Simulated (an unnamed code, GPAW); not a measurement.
# Cost against accuracy in the optics of MoS2 (model structure), part 2 of 2

Settings are changed, step by step, from a base run on MoS2 (model structure). The cell was made here by substitution or stacking, whether or not such a phase is known. The cell is first relaxed with the unnamed code.

GPAW 26.7.0; DFT, LDA, plane-wave PAW (GPAW data sets), scalar-relativistic, RPA, optical limit.

So far. Step 6 (Fewer bands): The static polarisability goes from 6.01 to 5.84 Å and the strongest peak goes from 2.99 to 3.00 eV. Step 7 (Local-field cutoff, 130 eV): The Im polarisability per area (base run) has a distinct peak at 9.09 eV. 

**8. Tetrahedron sum**

Another way to do the sum over the zone.

File df.py:

```python
from gpaw.response.df import DielectricFunction

df = DielectricFunction('full.gpw', frequencies={'type': 'nonlinear', 'domega0': 0.03, 'omega2': 8},
                        ecut=50,
                        eta=0.15,
                        nbands=45,
                        truncation='2D',
                        integrationmode='tetrahedron integration',
                        txt='df.txt')
for direction in ['x']:
    df.get_polarizability(xc='RPA', direction=direction, filename=f'df_{direction}.csv')
```

Started as:

```
$ OMP_NUM_THREADS=1 python df.py
```

Numbers of over 12 decimals in the logs are rounded to 6 here.

The program printed:

```text
Using integrator: TetrahedronIntegrator
NonLinearFrequencyDescriptor(from 0.000 to 86.247 eV, 527 points)
Nonperiodic BCs:  [False False  True]
Using integrator: TetrahedronIntegrator
NonLinearFrequencyDescriptor(from 0.000 to 86.247 eV, 527 points)
Nonperiodic BCs:  [False False  True]

Calculating chi0 body with:
    Ground state adapter containing:
    Number of spins: 1
    Number of kpoints: 576
    Number of irreducible kpoints: 61
    Number of completely occupied states: 13
    Number of partially occupied states: 13

    Linear response parametrization:
[...]
61 groups of equivalent kpoints. 89.409722% reduction.

Calculating chi0 optical extensions with:
    Ground state adapter containing:
    Number of spins: 1
    Number of kpoints: 576
    Number of irreducible kpoints: 61
    Number of completely occupied states: 13
    Number of partially occupied states: 13

    Linear response parametrization:
    Number of frequency points: 527
    Planewave cutoff: 50.0
    Number of bands: 45
    Number of planewaves: 125
    Broadening (eta): 0.15
Integrating chi0 head and wings.

Symmetries of q_c:
    Direct symmetries (Uq -> q): 12
    Indirect symmetries (TUq -> q): 12
In total 24 allowed symmetries.

61 groups of equivalent kpoints. 89.409722% reduction.
```

Read-outs, printed or worked out from the files:

| Property | Result |
| --- | --- |
| static polarisability along x | 5.504 Å |
| strongest absorbance peak | 2.955 eV |
| peak absorbance | 20.47 % |

The tetrahedron sum gives smoother curves; where it departs from the point sum, at least one of the two isn't converged on this mesh.

The absorbance of the free sheet has structure finer than the step of the table below, so its rows give means over 0.5 eV, whole bins alone (the curve runs from 0 to 17.6 eV). Peaks (eV: height): base run 2.98: 17.6, 4.38: 16.4, 6.49: 13.4, 10.88: 13.8; tetrahedron sum 2.94: 20.4, 5.17: 15.7, 6.71: 15.1, 11.40: 11.8.

The runs together. Table of absorbance of the free sheet by photon energy; means over each step:

| photon energy (eV) | base run (%) | tetrahedron sum (%) |
| --- | --- | --- |
| 0.5 | 0.0271 | 0.0304 |
| 1.0 | 0.128 | 0.151 |
| 1.5 | 0.520 | 0.683 |
| 2.0 | 2.63 | 4.49 |
| 2.5 | 6.95 | 9.64 |
| 3.0 | 16.8 | 15.9 |
| 3.5 | 16.8 | 7.26 |
| 4.0 | 14.9 | 5.88 |
| 4.5 | 15.4 | 9.86 |
| 5.0 | 13.8 | 14.4 |
| 5.5 | 11.8 | 12.6 |
| 6.0 | 12.3 | 11.5 |
| 6.5 | 12.7 | 14.1 |
| 7.0 | 10.5 | 13.7 |
| 7.5 | 7.82 | 9.61 |
| 8.0 | 7.55 | 9.59 |
| 8.5 | 6.27 | 6.31 |
| 9.0 | 7.71 | 6.45 |
| 9.5 | 8.10 | 6.42 |
| 10.0 | 8.78 | 6.87 |
| 10.5 | 12.0 | 8.74 |
| 11.0 | 13.5 | 11.1 |
| 11.5 | 11.1 | 11.3 |
| 12.0 | 9.75 | 8.82 |
| 12.5 | 9.21 | 7.92 |
| 13.0 | 7.79 | 6.35 |
| 13.5 | 8.00 | 6.48 |
| 14.0 | 7.76 | 6.21 |
| 14.5 | 6.76 | 6.37 |
| 15.0 | 6.34 | 6.81 |
| 15.5 | 6.03 | 6.83 |
| 16.0 | 5.44 | 6.05 |
| 16.5 | 4.69 | 5.78 |
| 17.0 | 3.93 | 5.60 |

The static polarisability goes from 6.01 to 5.50 Å and the strongest peak goes from 2.99 to 2.95 eV.

**9. Broadening, 0.02 eV**

The broadening is typed; it stands in for lifetimes and for the finite mesh, and it sets peak heights.

Changes to df.py since step 8:

```diff
@@ -4,6 +4,5 @@
                         ecut=50,
-                        eta=0.15,
+                        eta=0.02,
                         nbands=45,
                         truncation='2D',
-                        integrationmode='tetrahedron integration',
                         txt='df.txt')
```

Started as:

```
$ OMP_NUM_THREADS=1 python df.py
```

The program printed:

```text
Using integrator: PointIntegrator
NonLinearFrequencyDescriptor(from 0.000 to 86.247 eV, 527 points)
Nonperiodic BCs:  [False False  True]
Using integrator: PointIntegrator
NonLinearFrequencyDescriptor(from 0.000 to 86.247 eV, 527 points)
Nonperiodic BCs:  [False False  True]

Calculating chi0 body with:
    Ground state adapter containing:
    Number of spins: 1
    Number of kpoints: 576
    Number of irreducible kpoints: 61
    Number of completely occupied states: 13
    Number of partially occupied states: 13

    Linear response parametrization:
    q_c: [0.0, 0.0, 0.0]
[...]
Calculating chi0 optical extensions with:
    Ground state adapter containing:
    Number of spins: 1
    Number of kpoints: 576
    Number of irreducible kpoints: 61
    Number of completely occupied states: 13
    Number of partially occupied states: 13

    Linear response parametrization:
    Number of frequency points: 527
    Planewave cutoff: 50.0
    Number of bands: 45
    Number of planewaves: 125
    Broadening (eta): 0.02
Integrating chi0 head and wings.

Symmetries of q_c:
    Direct symmetries (Uq -> q): 12
    Indirect symmetries (TUq -> q): 12
In total 24 allowed symmetries.

61 groups of equivalent kpoints. 89.409722% reduction.

Integral kind: spectral function wings
```

This step gave:

| Quantity | Value |
| --- | --- |
| static polarisability along x | 6.018 Å |

The sum runs over mesh points 0.10 Å⁻¹ apart with no interpolation, so peaks are partly noise of the mesh and static values carry its error.

The absorbance of the free sheet has structure finer than the step of the table below, so its rows give means over 0.5 eV, whole bins alone (the curve runs from 0 to 17.6 eV). Peaks (eV: height): base run 2.98: 17.6, 4.38: 16.4, 6.49: 13.4, 10.88: 13.8; broadening, 0.02 eV 2.90: 23.5, 3.22: 21.8, 3.51: 20.0, 3.64: 21.9, 3.94: 21.1, 4.38: 21.8, 4.79: 19.5.

The runs together. The absorbance of the free sheet by photon energy; means over each step:

| photon energy (eV) | base run (%) | broadening, 0.02 eV (%) |
| --- | --- | --- |
| 0.5 | 0.0271 | 0.00364 |
| 1.0 | 0.128 | 0.0173 |
| 1.5 | 0.520 | 0.0802 |
| 2.0 | 2.63 | 2.36 |
| 2.5 | 6.95 | 5.58 |
| 3.0 | 16.8 | 19.9 |
| 3.5 | 16.8 | 17.6 |
| 4.0 | 14.9 | 13.7 |
| 4.5 | 15.4 | 16.5 |
| 5.0 | 13.8 | 14.3 |
| 5.5 | 11.8 | 10.9 |
| 6.0 | 12.3 | 12.6 |
| 6.5 | 12.7 | 13.2 |
| 7.0 | 10.5 | 10.9 |
| 7.5 | 7.82 | 6.77 |
| 8.0 | 7.55 | 7.50 |
| 8.5 | 6.27 | 5.15 |
| 9.0 | 7.71 | 7.95 |
| 9.5 | 8.10 | 7.59 |
| 10.0 | 8.78 | 8.31 |
| 10.5 | 12.0 | 12.7 |
| 11.0 | 13.5 | 14.6 |
| 11.5 | 11.1 | 11.0 |
| 12.0 | 9.75 | 9.54 |
| 12.5 | 9.21 | 9.30 |
| 13.0 | 7.79 | 7.26 |
| 13.5 | 8.00 | 8.17 |
| 14.0 | 7.76 | 7.93 |
| 14.5 | 6.76 | 6.47 |
| 15.0 | 6.34 | 6.23 |
| 15.5 | 6.03 | 6.02 |
| 16.0 | 5.44 | 5.31 |
| 16.5 | 4.69 | 4.57 |
| 17.0 | 3.93 | 3.52 |

The static polarisability hardly moves (6.008 to 6.018 Å).

**10. Runs side by side**

Missteps, static runs and runs along another axis are left out of this table.

The runs compared:

| no. | run | static polarisability along x (Å) |
| --- | --- | --- |
| 1 | dielectric function, RPA | 6.008 |
| 2 | fewer bands | 5.840 |
| 3 | tetrahedron sum | 5.504 |
| 4 | broadening, 0.02 eV (k not converged) | 6.018 |

**11. Outcome**

```json
{
  "static polarisability along x": "6.01 Å",
  "strongest absorbance peak": "2.99 eV",
  "peak absorbance": "17.6 %"
}
```

What this shows: The static polarisability moves most in “tetrahedron sum” (-8 %) and “fewer bands” (-3 %). It changes by under 1 % in “broadening, 0.02 eV”. In the base run the highest peak of the absorbance is 17.6 % of normally incident light, at 2.99 eV (E ∥ x, up to 18 eV). Across the runs of step 10 the static polarisability along x runs from 5.50 Å (tetrahedron sum) to 6.02 Å (broadening, 0.02 eV (k not converged)). Excitons and phonon-assisted transitions are missing; LDA gaps are as a rule too small, which pulls the onset down and the polarisability up. The sum runs over mesh points, so small or evenly spaced maxima can still be ripples of the mesh. The curves end at 18 eV, about where the summed bands run out. GPAW gives the polarisability directly, with the Coulomb interaction cut off across the sheet. In this version of GPAW the matrix elements of the optical limit are incomplete, which can lower ε − 1 by up to a tenth where first-row anions or d states rule, and shift it by more in d metals.

[Machine, clock and banner lines and Python warnings are left out of the logs.]

[Logs are printed without paths, hosts, clocks, repeated set-up lines and the standing remarks that a program may print on its own settings, such as how far it seeks lower states.]

[Hosts, paths, dates, database ids (printed as entryN), source tags and the programs' standing remarks are cut or masked in the printed files.]
